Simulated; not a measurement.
# 2H-MoSe2 monolayer in a perpendicular field, part 2 of 2

Wanted: the out-of-plane response of the 2H-MoSe2 monolayer. A positive field points along +c.

Plane-wave DFT, r2SCAN-D4, built-in PAW (set soft_1); PAW set soft_1 (the session's first sound run).

So far, equivalent conductor thickness p/(ε₀AE) (Å): step 8 (response, atoms held) 5.49.

### Step 11. Response, atoms relaxed

This step: plane-wave DFT, r2SCAN-D4, built-in PAW (set soft_1); response to a field along the normal, atoms relaxed; PAW set soft_1.

The same analysis on the two relaxed runs holds the ionic part too; their mesh is coarser, so small differences from the held value can come from that.

Numbers from this step:

```
equivalent conductor thickness p/(ε₀AE) : 5.493 Å
```

Table of dipole of the cell by applied field:

```
applied field (V/Å)  dipole of the cell (e·Å)
            -0.1000                   -0.0287
             0.1000                    0.0288
```

Local field over the applied field, running mean. From the potentials at -0.1 and 0.1 V/Å; running mean over 2.5 Å. The local field over applied field by z:

| z (Å) | local field over applied field |
| --- | --- |
| 4.5 | 0.999 |
| 5.0 | 0.996 |
| 5.5 | 0.988 |
| 6.0 | 0.965 |
| 6.5 | 0.907 |
| 7.0 | 0.796 |
| 7.5 | 0.630 |
| 8.0 | 0.454 |
| 8.5 | 0.264 |
| 9.0 | 0.127 |
| 9.5 | 0.0766 |
| 10.0 | 0.0744 |
| 10.5 | 0.0488 |
| 11.0 | 0.0601 |
| 11.5 | 0.0758 |
| 12.0 | 0.0859 |
| 12.5 | 0.168 |
| 13.0 | 0.337 |
| 13.5 | 0.522 |
| 14.0 | 0.696 |
| 14.5 | 0.846 |
| 15.0 | 0.934 |
| 15.5 | 0.976 |
| 16.0 | 0.992 |
| 16.5 | 0.997 |
| 17.0 | 0.999 |

The induced electron density oscillates, so the rows of the table below give means over windows of 0.5 Å about each position, cut where the curve ends. Its maxima inside the range that stand out by 2 % of the span (Å: e/Å³ per V/Å): 7.86: 0.00324, 9.19: 0.00719, 10.26: 0.00339, 11.59: -0.00172, 12.52: 0.00508. Its minima: 8.79: -0.00508, 9.72: 0.00172, 11.05: -0.00339, 12.12: -0.00719, 13.45: -0.00324.

Electrons, planar mean, per unit field. Table of induced electron density by z; means over each step:

```csv
z (Å),induced electron density (e/Å³ per V/Å)
4.5,5.5e-6
5.0,1.8e-5
5.5,5.6e-5
6.0,1.7e-4
6.5,4.9e-4
7.0,0.00126
7.5,0.00252
8.0,0.00295
8.5,-8.1e-4
9.0,0.00108
9.5,0.00364
10.0,0.00269
10.5,0.00142
11.0,-0.00266
11.5,-0.00224
12.0,-0.00507
12.5,0.00231
13.0,-0.00138
13.5,-0.00305
14.0,-0.00203
14.5,-8.9e-4
15.0,-3.3e-4
15.5,-1.1e-4
16.0,-3.6e-5
16.5,-1.1e-5
17.0,-3.8e-6
```

The induced dipole is that of a conductor 5.49 Å thick.

### Step 12. Same geometry, cutoff 420 eV, functional LDA

This step: plane-wave DFT, LDA, built-in PAW (set soft_1); PAW set soft_1.

The geometry is kept and the functional is LDA; other changes against the main runs: SCF threshold 1.0e-10 → 1.0e-09 eV, cutoff 500 → 420, k-mesh 18×18×1 → 6×6×1 and no dispersion term, which doesn't act on the electrons.

File input.yaml:

```yaml
crystal:
  lattice:
    - [3.307014384, 0.0, 0.0]
    - [-1.653507192, 2.8639584672, 0.0]
    - [0.0, 0.0, 21.3099348791]
  atoms:
    - { symbol: Se, position: [0.3333333333, 0.6666666667, 0.4223382216] }
    - { symbol: Mo, position: [0.0, 0.0, 0.5] }
    - { symbol: Se, position: [0.3333333333, 0.6666666667, 0.5776617784] }
kpoints:
  mp_grid: { grid: [6, 6, 1] }
hamiltonian:
  xc: lda
  pseudopotentials: { kind: paw, paw: { folder: soft_1 }, xc_functional: pbe }
scf:
  occupations: { method: fermi_dirac, width: 0.05 }
  convergence: { dr2_threshold: 1.0e-09 }
efield:
  axis: 3
  dipole_correction: true
  ramp_position: 0.9484
  ramp_width: 0.1032
  amplitude: 0.1
output:
  write_potential: true
  write_density: true
  volumetric_format: npy
```

Command:

```
$ dft run input.yaml --threads 4 --pin off --max-ram 6144MiB --backend cpu --events-out ev --progress --plain --runs-dir out
```

Elapsed: 1.4 s, on 4 threads of Arm Neoverse V2, shared host; peak memory 0.42 GiB.

This step gave:

* dipole along the normal: 0.02905 e·Å

The dipole is 0.0290 e·Å.

### Step 13. Same geometry, cutoff 420 eV, functional LDA (run 2)

The same run in the opposite field.

input.yaml, as its differences from that of step 12:

```diff
@@ -22,3 +22,3 @@
   ramp_width: 0.1032
-  amplitude: 0.1
+  amplitude: -0.1
 output:
```

The job ended after 1.4 s (4 threads; peak memory 0.41 GiB; 4.9 s of CPU time).

The dipole is -0.0290 e·Å.

### Step 14. Response at this level

This step: plane-wave DFT, LDA, built-in PAW (set soft_1); response to a field along the normal, atoms held; PAW set soft_1.

The two signs of the field give the slope at this level.

This step gave:

```
equivalent conductor thickness p/(ε₀AE) : 5.550 Å
```

The induced dipole is that of a conductor 5.55 Å thick.

### Step 15. Same geometry, cutoff 420 eV, functional PBE

This step: plane-wave DFT, PBE, built-in PAW (set soft_1); PAW set soft_1.

The geometry is kept and the functional is PBE; other changes against the main runs: SCF threshold 1.0e-10 → 1.0e-09 eV, cutoff 500 → 420, k-mesh 18×18×1 → 6×6×1 and no dispersion term, which doesn't act on the electrons.

input.yaml, as its differences from that of step 13:

```diff
@@ -12,4 +12,4 @@
 hamiltonian:
-  xc: lda
-  pseudopotentials: { kind: paw, paw: { folder: soft_1 }, xc_functional: pbe }
+  xc: pbe
+  pseudopotentials: { kind: paw, paw: { folder: soft_1 } }
 scf:
@@ -22,3 +22,3 @@
   ramp_width: 0.1032
-  amplitude: -0.1
+  amplitude: 0.1
 output:
```

Run time: 1.5 s. Hardware: 4 threads; peak memory 0.42 GiB; 5.2 s of CPU time.

The dipole is 0.0291 e·Å.

### Step 16. Same geometry, cutoff 420 eV, functional PBE (run 2)

input.yaml, as its differences from that of step 15:

```diff
@@ -22,3 +22,3 @@
   ramp_width: 0.1032
-  amplitude: 0.1
+  amplitude: -0.1
 output:
```

The job ended after 1.5 s (4 threads; peak memory 0.42 GiB).

The dipole is -0.0291 e·Å.

### Step 17. Response at this level

This step: plane-wave DFT, PBE, built-in PAW (set soft_1); response to a field along the normal, atoms held; PAW set soft_1.

The induced dipole is that of a conductor 5.55 Å thick.

### Step 18. Same geometry, cutoff 500 eV, functional r2SCAN

This step: plane-wave DFT, r2SCAN, built-in PAW (set soft_1); PAW set soft_1.

The geometry is kept and the functional is r2SCAN; other changes against the main runs: SCF threshold 1.0e-10 → 1.0e-09 eV, k-mesh 18×18×1 → 6×6×1 and no dispersion term, which doesn't act on the electrons.

input.yaml, as its differences from that of step 16:

```diff
@@ -12,3 +12,3 @@
 hamiltonian:
-  xc: pbe
+  xc: r2scan
   pseudopotentials: { kind: paw, paw: { folder: soft_1 } }
@@ -22,3 +22,3 @@
   ramp_width: 0.1032
-  amplitude: -0.1
+  amplitude: 0.1
 output:
```

It took 4.1 s on 4 threads; peak memory 0.78 GiB.

The dipole is 0.0287 e·Å.

### Step 19. Same geometry, cutoff 500 eV, functional r2SCAN (run 2)

input.yaml, as its differences from that of step 18:

```diff
@@ -22,3 +22,3 @@
   ramp_width: 0.1032
-  amplitude: 0.1
+  amplitude: -0.1
 output:
```

Wall time 4.2 s (4 threads); peak memory 0.78 GiB; 15 s of CPU time.

The dipole is -0.0287 e·Å.

### Step 20. Response at this level

This step: plane-wave DFT, r2SCAN, built-in PAW (set soft_1); response to a field along the normal, atoms held; PAW set soft_1.

The induced dipole is that of a conductor 5.49 Å thick.

### Step 21. Same geometry, cutoff 420 eV, functional HSE06

This step: plane-wave DFT, HSE06, built-in PAW (set soft_1); PAW set soft_1.

The geometry is kept and the functional is HSE06; other changes against the main runs: SCF threshold 1.0e-10 → 1.0e-09 eV, cutoff 500 → 420, k-mesh 18×18×1 → 6×6×1 and no dispersion term, which doesn't act on the electrons.

input.yaml, as its differences from that of step 19:

```diff
@@ -12,3 +12,3 @@
 hamiltonian:
-  xc: r2scan
+  xc: hse06
   pseudopotentials: { kind: paw, paw: { folder: soft_1 } }
@@ -22,3 +22,3 @@
   ramp_width: 0.1032
-  amplitude: -0.1
+  amplitude: 0.1
 output:
```

It took 19 s on 4 threads; peak memory 2.4 GiB.

A gap read on the k-mesh alone can miss the band edges.

The dipole is 0.0287 e·Å.

### Step 22. Same geometry, cutoff 420 eV, functional HSE06 (run 2)

input.yaml, as its differences from that of step 21:

```diff
@@ -22,3 +22,3 @@
   ramp_width: 0.1032
-  amplitude: 0.1
+  amplitude: -0.1
 output:
```

The job ended after 18 s (4 threads; peak memory 2.4 GiB; 68 s of CPU time).

The dipole is -0.0287 e·Å.

### Step 23. Comparing the runs

Times are for 4 threads of Arm Neoverse V2, shared host. Results by setting:

```
no.  functional     field  dipole along the normal (e·Å)   time  memory (GiB)
  1         lda   0.1 V/Å                        0.02905  1.4 s          0.42
  2         lda  -0.1 V/Å                       -0.02905  1.4 s          0.41
  3         pbe   0.1 V/Å                        0.02905  1.5 s          0.42
  4         pbe  -0.1 V/Å                       -0.02905  1.5 s          0.42
  5      r2scan   0.1 V/Å                        0.02871  4.1 s          0.78
  6      r2scan  -0.1 V/Å                       -0.02871  4.2 s          0.78
  7       hse06   0.1 V/Å                        0.02873   19 s           2.4
  8       hse06  -0.1 V/Å                       -0.02873   18 s           2.4
```

### Step 24. Response at this level

This step: plane-wave DFT, HSE06, built-in PAW (set soft_1); response to a field along the normal, atoms held; PAW set soft_1.

The induced dipole is that of a conductor 5.49 Å thick.

### Step 25. A changed input

This step: plane-wave DFT, r2SCAN-D4, built-in PAW (set soft_1), but for the change named below.

A run with a changed input: it repeats the earlier run at 0.1 V/Å with scf.n_extra_bands to 2, basis.ecutwfc to 550 eV and hamiltonian.xc from r2scan to pbesol.

input.yaml, the sections that differ from step 22:

```yaml
kpoints:
  mp_grid: { grid: [18, 18, 1] }
  band_path:
    path: [[0, 0, 0], [0.5, 0, 0], [0.33333333, 0.33333333, 0], [0, 0, 0]]
    npoints: 16
hamiltonian:
  xc: pbesol
  dispersion: d4
  pseudopotentials: { kind: paw, paw: { folder: soft_1 }, xc_functional: pbe }
scf:
  occupations: { method: fermi_dirac, width: 0.05 }
  convergence: { dr2_threshold: 1.0e-10 }
  n_extra_bands: 2
efield:
  axis: 3
  dipole_correction: true
  ramp_position: 0.9484
  ramp_width: 0.1032
  amplitude: 0.1
basis:
  ecutwfc: "550 eV"
# crystal, output: as in step 22
```

The job ended after 13 s (4 threads; peak memory 0.69 GiB; 52 s of CPU time).

This step gave:

```yaml
dipole_along_the_normal: 0.02900 e·Å
gap_along_the_path: 1.467 eV
smallest_direct_gap_along_the_path: 1.467 eV
gap_the_smaller_of_path_and_mesh: 1.467 eV
```

Electronic bands along the path, in eV, zero at the Fermi level of the run, which the smearing sets inside the gap:

| point | band 20 | band 21 | band 22 | band 23 | band 24 | band 25 |
| --- | --- | --- | --- | --- | --- | --- |
| Γ | -2.54 | -1.91 | -1.91 | -0.96 | 2.15 | 2.15 |
| halfway | -2.86 | -2.17 | -2.04 | -1.52 | 1.14 | 1.56 |
| M | -3.53 | -2.58 | -1.44 | -1.41 | 1.17 | 1.60 |
| halfway | -3.72 | -3.03 | -2.59 | -0.99 | 1.11 | 1.89 |
| K | -4.14 | -3.67 | -2.82 | -0.74 | 0.73 | 1.90 |
| halfway | -3.66 | -2.48 | -1.71 | -1.46 | 0.93 | 1.50 |
| Γ | -2.54 | -1.91 | -1.91 | -0.96 | 2.15 | 2.15 |

| quantity | this run | earlier run | difference |
| --- | --- | --- | --- |
| dipole along the normal (e·Å) | 0.02900 | 0.02872 | 2.8e-4 |
| gap along the path (eV) | 1.467 | 1.557 | -0.090 |
| smallest direct gap along the path (eV) | 1.467 | 1.557 | -0.090 |

What moves beyond 0.01 in its unit (for the dipole 0.5 % and 5e-5 e·Å): gap along the path (-0.0905 eV), smallest direct gap along the path (-0.0905 eV) and dipole along the normal (+0.000285 e·Å).

### Step 26. The same run with other settings

This step: plane-wave DFT, r2SCAN-D4, built-in PAW (set soft_1).

Another changed input: it repeats the earlier run at 0.1 V/Å with kpoints.mp_grid.shift to [0.5, 0.5, 0.0] and scf.algorithm to density_mixing.

input.yaml, the sections that differ from step 25:

```yaml
kpoints:
  mp_grid: { grid: [18, 18, 1], shift: [0.5, 0.5, 0.0] }
  band_path:
    path: [[0, 0, 0], [0.5, 0, 0], [0.33333333, 0.33333333, 0], [0, 0, 0]]
    npoints: 16
hamiltonian:
  xc: r2scan
  dispersion: d4
  pseudopotentials: { kind: paw, paw: { folder: soft_1 } }
scf:
  occupations: { method: fermi_dirac, width: 0.05 }
  convergence: { dr2_threshold: 1.0e-10 }
  algorithm: density_mixing
# crystal, efield, output: as in step 25
# basis: removed
```

Run time: 42 s. Hardware: 4 threads; peak memory 1.3 GiB.

Numbers from this step:

- dipole along the normal: 0.02871 e·Å
- gap along the path: 1.557 eV
- smallest direct gap along the path: 1.557 eV
- gap, the smaller of path and mesh: 1.557 eV

Deep bands are left out, so band numbers here count from the lowest band kept and differ from the log's. Electronic bands along the path, in eV, zero at the Fermi level of the run, which the smearing sets inside the gap; v1 is the highest filled band, c1 the lowest empty one:

| point | v4 | v3 | v2 | v1 | c1 | c2 | c3 | c4 |
| --- | --- | --- | --- | --- | --- | --- | --- | --- |
| Γ | -2.70 | -2.06 | -2.06 | -1.00 | 2.24 | 2.24 | 2.49 | 2.49 |
| halfway | -3.04 | -2.34 | -2.19 | -1.57 | 1.25 | 1.61 | 2.02 | 3.09 |
| M | -3.74 | -2.78 | -1.58 | -1.50 | 1.23 | 1.68 | 3.09 | 3.50 |
| halfway | -3.93 | -3.19 | -2.79 | -1.06 | 1.16 | 1.98 | 2.55 | 3.53 |
| K | -4.37 | -3.85 | -3.03 | -0.78 | 0.77 | 2.06 | 2.51 | 3.92 |
| halfway | -3.86 | -2.63 | -1.87 | -1.55 | 1.03 | 1.57 | 1.78 | 3.35 |
| Γ | -2.70 | -2.06 | -2.06 | -1.00 | 2.24 | 2.24 | 2.49 | 2.49 |

| quantity | this run | earlier run | difference |
| --- | --- | --- | --- |
| dipole along the normal (e·Å) | 0.02871 | 0.02872 | -3.4e-6 |
| gap along the path (eV) | 1.557 | 1.557 | 1.0e-6 |
| smallest direct gap along the path (eV) | 1.557 | 1.557 | 1.0e-6 |

Nothing in the table moves by 0.01 in its unit (for the dipole 0.5 % and 5e-5 e·Å).

### Step 27. What came out

```
gap without field                             : 1.56 eV
ionisation energy, upper face                 : 5.55 eV
electron affinity, upper face                 : 4.00 eV
equivalent conductor thickness, atoms held    : 5.49 Å
equivalent conductor thickness, atoms relaxed : 5.49 Å
equivalent conductor thickness, LDA           : 5.55 Å
equivalent conductor thickness, PBE           : 5.55 Å
equivalent conductor thickness, r2SCAN        : 5.49 Å
equivalent conductor thickness, HSE06         : 5.49 Å
```

In words: The induced dipole equals that of a perfect conductor 5.49 Å thick, while the outer atoms lie 3.31 Å apart; an out-of-plane ε follows only once a thickness t is chosen, by 1 − 1/ε = 5.49 Å / t. The gap stays within 0.01 eV of 1.56 eV over the fields run, up to 0.5 V/Å in size. Across the functionals the thickness runs from 5.49 to 5.55 Å; those runs use a coarser k-mesh, so they are to be compared with each other. The measured quasiparticle gap below is for a layer on a substrate, whose screening lowers it, so a free-standing Kohn-Sham gap can come near it by a cancelling of errors. Semilocal functionals give gaps that are too small, and excitons are not included. Spin-orbit coupling is left out, which matters for the bands of elements this heavy.

Computed beside measured:

```
                                                                           quantity  measured        r2SCAN-D4  HSE06, on the mesh
band gap (electronic (quasiparticle) gap, monolayer, monolayer on a substrate) (eV)      2.22  1.56 (-0.66 eV)     1.91 (-0.31 eV)
```

Measured values from pmc:9359982 (2022).

**Verdict.** The band gap is off by -0.66 eV at r2SCAN-D4: a clear miss. Of the levels listed, nearest comes HSE06, on the mesh (-0.31 eV). Local and semilocal functionals usually give gaps below the measured ones. Zero-point and thermal motion shift the measured gap.

[Logs are printed without paths, hosts, clocks, repeated set-up lines and the standing remarks that a program may print on its own settings, such as how far it seeks lower states.]

[Hosts, paths, dates, database ids (printed as entryN), source tags and the programs' standing remarks are cut or masked in the printed files.]

[Maps of the electrostatic potential energy from the program leave out the sawtooth potential of an applied field or a dipole correction, so their vacuum need not be flat; planar profiles and work functions include it.]
